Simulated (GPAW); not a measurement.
## Magnetic state of GdInPt from several starts

Aim: find out whether GdInPt carries moments, and which collinear order costs least.

Method: PBE with U = 6 eV on Gd f; plane waves with GPAW's PAW setups, scalar-relativistic, in GPAW 26.7.0.

**1. The structure**

Symmetry: P-62m, No. 189, hexagonal system. The conventional cell has a = 8.238 Å, b = 8.238 Å, c = 4.308 Å, α = 90.00°, β = 90.00°, γ = 120.00°. Nearest to Gd lie 5 Pt at 3.30 to 3.36 Å and 6 In at 3.55 to 3.64 Å. Nearest to In lie 4 Pt at 2.98 to 3.14 Å and 6 Gd at 3.55 to 3.64 Å and 2 In at 3.57 Å. Pt has 6 In at 2.98 Å and 3 Gd at 3.36 Å nearest. Nearest to Pt lie 3 In at 3.14 Å and 6 Gd at 3.30 Å. Farther neighbours are not listed.

Coordinates:

```
Gd In Pt
1.0
     8.23751    0.00000    0.00000
    -4.11875    7.13389    0.00000
     0.00000    0.00000    4.30824
Gd In Pt
3 3 3
Cartesian
  2.4401 4.2264 2.1541
  -1.6786 2.9075 2.1541
  3.3572 0.0000 2.1541
  1.0317 1.7869 0.0000
  -3.0871 5.3470 0.0000
  6.1742 0.0000 0.0000
  0.0000 0.0000 2.1541
  0.0000 4.7559 0.0000
  4.1188 2.3780 0.0000
```

The cell comes from a database of computed structures and need not be the stable phase.

**2. Run 1 (ferro +++)**

The parallel start comes first: it fits the smallest cell, keeps the most symmetry and shows whether parallel moments form. A Hubbard U of customary size acts on the open shell; it was not fitted to this crystal.

File order1.py:

```python
import json
import numpy as np
from ase import Atoms
from ase.parallel import paropen, parprint
from gpaw import GPAW

atoms = Atoms(['Gd', 'Gd', 'Gd', 'In', 'In', 'In', 'Pt', 'Pt', 'Pt'],
    cell=[[8.23750792, 0.0, 0.0],
         [-4.11875396, 7.13389112, 0.0],
         [0.0, 0.0, 4.308239]],
    scaled_positions=[[0.592445, 0.592445, 0.5],
         [0.0, 0.407555, 0.5],
         [0.407555, 0.0, 0.5],
         [0.250482, 0.250482, 0.0],
         [0.0, 0.749518, 0.0],
         [0.749518, 0.0, 0.0],
         [0.0, 0.0, 0.5],
         [0.33333333, 0.66666667, 0.0],
         [0.66666667, 0.33333333, 0.0]],
    pbc=True,
    magmoms=[7.0, 7.0, 7.0, 0.0, 0.0, 0.0, 0.0, 0.0, 0.0])
atoms.calc = GPAW(mode={'name': 'pw', 'ecut': 700},
    xc='PBE',
    kpts={'size': (8, 8, 8), 'gamma': True},
    occupations={'name': 'fermi-dirac', 'width': 0.05},
    convergence={'density': 1e-05, 'energy': 1e-05},
    maxiter=200,
    setups={'Gd': ':f,6.0'},
    symmetry={'tolerance': 1e-4},
    txt='order1.txt')
e = atoms.get_potential_energy(force_consistent=True)
res = {'free_energy': e, 'energy_sigma0': atoms.get_potential_energy(), 'fermi_energy': atoms.calc.get_fermi_level()}
res['moments'] = atoms.get_magnetic_moments().tolist()
res['total'] = atoms.get_magnetic_moment()
parprint('site moments (muB):', np.round(res['moments'], 3))
parprint(f"total moment: {res['total']:.3f} muB")
parprint(f'free energy: {e:.6f} eV')
atoms.calc.write('order1.gpw')
n = atoms.calc.get_pseudo_density()
up, down = (atoms.calc.get_pseudo_density(spin=i) for i in (0, 1))
np.savez('grids.npz', density=n, spin=up - down)
with paropen('results.json', 'w') as f:
    json.dump(res, f)
```

On the command line:

```sh
> OMP_NUM_THREADS=1 mpirun -n 4 gpaw python order1.py > order1.log
```

The next run changes these lines of the input before it:

```diff
@@ -20,3 +20,3 @@
     pbc=True,
-    magmoms=[7.0, 7.0, 7.0, 0.0, 0.0, 0.0, 0.0, 0.0, 0.0])
+    magmoms=[7.0, 7.0, -7.0, 0.0, 0.0, 0.0, 0.0, 0.0, 0.0])
 atoms.calc = GPAW(mode={'name': 'pw', 'ecut': 700},
@@ -29,3 +29,3 @@
     symmetry={'tolerance': 1e-4},
-    txt='order1.txt')
+    txt='order2.txt')
 e = atoms.get_potential_energy(force_consistent=True)
@@ -37,3 +37,3 @@
 parprint(f'free energy: {e:.6f} eV')
-atoms.calc.write('order1.gpw')
+atoms.calc.write('order2.gpw')
 n = atoms.calc.get_pseudo_density()
```

The next run changes these lines of the input before it:

```diff
@@ -19,4 +19,3 @@
          [0.66666667, 0.33333333, 0.0]],
-    pbc=True,
-    magmoms=[7.0, 7.0, -7.0, 0.0, 0.0, 0.0, 0.0, 0.0, 0.0])
+    pbc=True)
 atoms.calc = GPAW(mode={'name': 'pw', 'ecut': 700},
@@ -29,14 +28,7 @@
     symmetry={'tolerance': 1e-4},
-    txt='order2.txt')
+    txt='nospin.txt')
 e = atoms.get_potential_energy(force_consistent=True)
 res = {'free_energy': e, 'energy_sigma0': atoms.get_potential_energy(), 'fermi_energy': atoms.calc.get_fermi_level()}
-res['moments'] = atoms.get_magnetic_moments().tolist()
-res['total'] = atoms.get_magnetic_moment()
-parprint('site moments (muB):', np.round(res['moments'], 3))
-parprint(f"total moment: {res['total']:.3f} muB")
 parprint(f'free energy: {e:.6f} eV')
-atoms.calc.write('order2.gpw')
-n = atoms.calc.get_pseudo_density()
-up, down = (atoms.calc.get_pseudo_density(spin=i) for i in (0, 1))
-np.savez('grids.npz', density=n, spin=up - down)
+atoms.calc.write('nospin.gpw')
 with paropen('results.json', 'w') as f:
```

What does the calculation give for the largest site moment?

The site moments add up to 20.99 μB, near the cell's 22.35 μB; the rest lies between the atoms. The lowest state found is ferromagnetic, reached from the start ferro +++, with moments up to 7.02 μB. The next state costs 14 meV a seeded atom.

```
lowest state found                      : ferromagnetic (started as ferro +++)
largest site moment                     : 7.02 μB
next state                              : ferrimagnetic, 13.6 meV a seeded atom higher
run without spin seeds, over the lowest : 11325 meV a seeded atom
```

Under a U a spinless open shell is left with part-filled orbitals, which the U penalises, so its energy is no clean measure of what the moments gain. This is the lowest of 3 finished starts, no proof of the ground state. The f shell is half filled, so the spin-only picture is fair.

Wall times in the study that this comes from, which may hold more runs than are used here (GPAW, whole script, PBE+U, GdInPt, 9 atoms, k-mesh 8×8×8, cutoff 700 eV): 3 runs, 11 to 25 min each, on 4 MPI ranks of Intel Xeon Platinum 8488C (Sapphire Rapids), shared host.

[Logs and program files are shortened in this print: banners, set-up blocks, solver, clock and traceback lines can be left out without a mark of their own.]

[Logs are printed without paths, hosts, clocks, repeated set-up lines and the standing remarks that a program may print on its own settings, such as how far it seeks lower states.]

[Hosts, paths, dates, database ids (printed as entryN), source tags and the programs' standing remarks are cut or masked in the printed files.]

[Where a cell is said to come from a database of computed structures, the database is the Materials Project.]
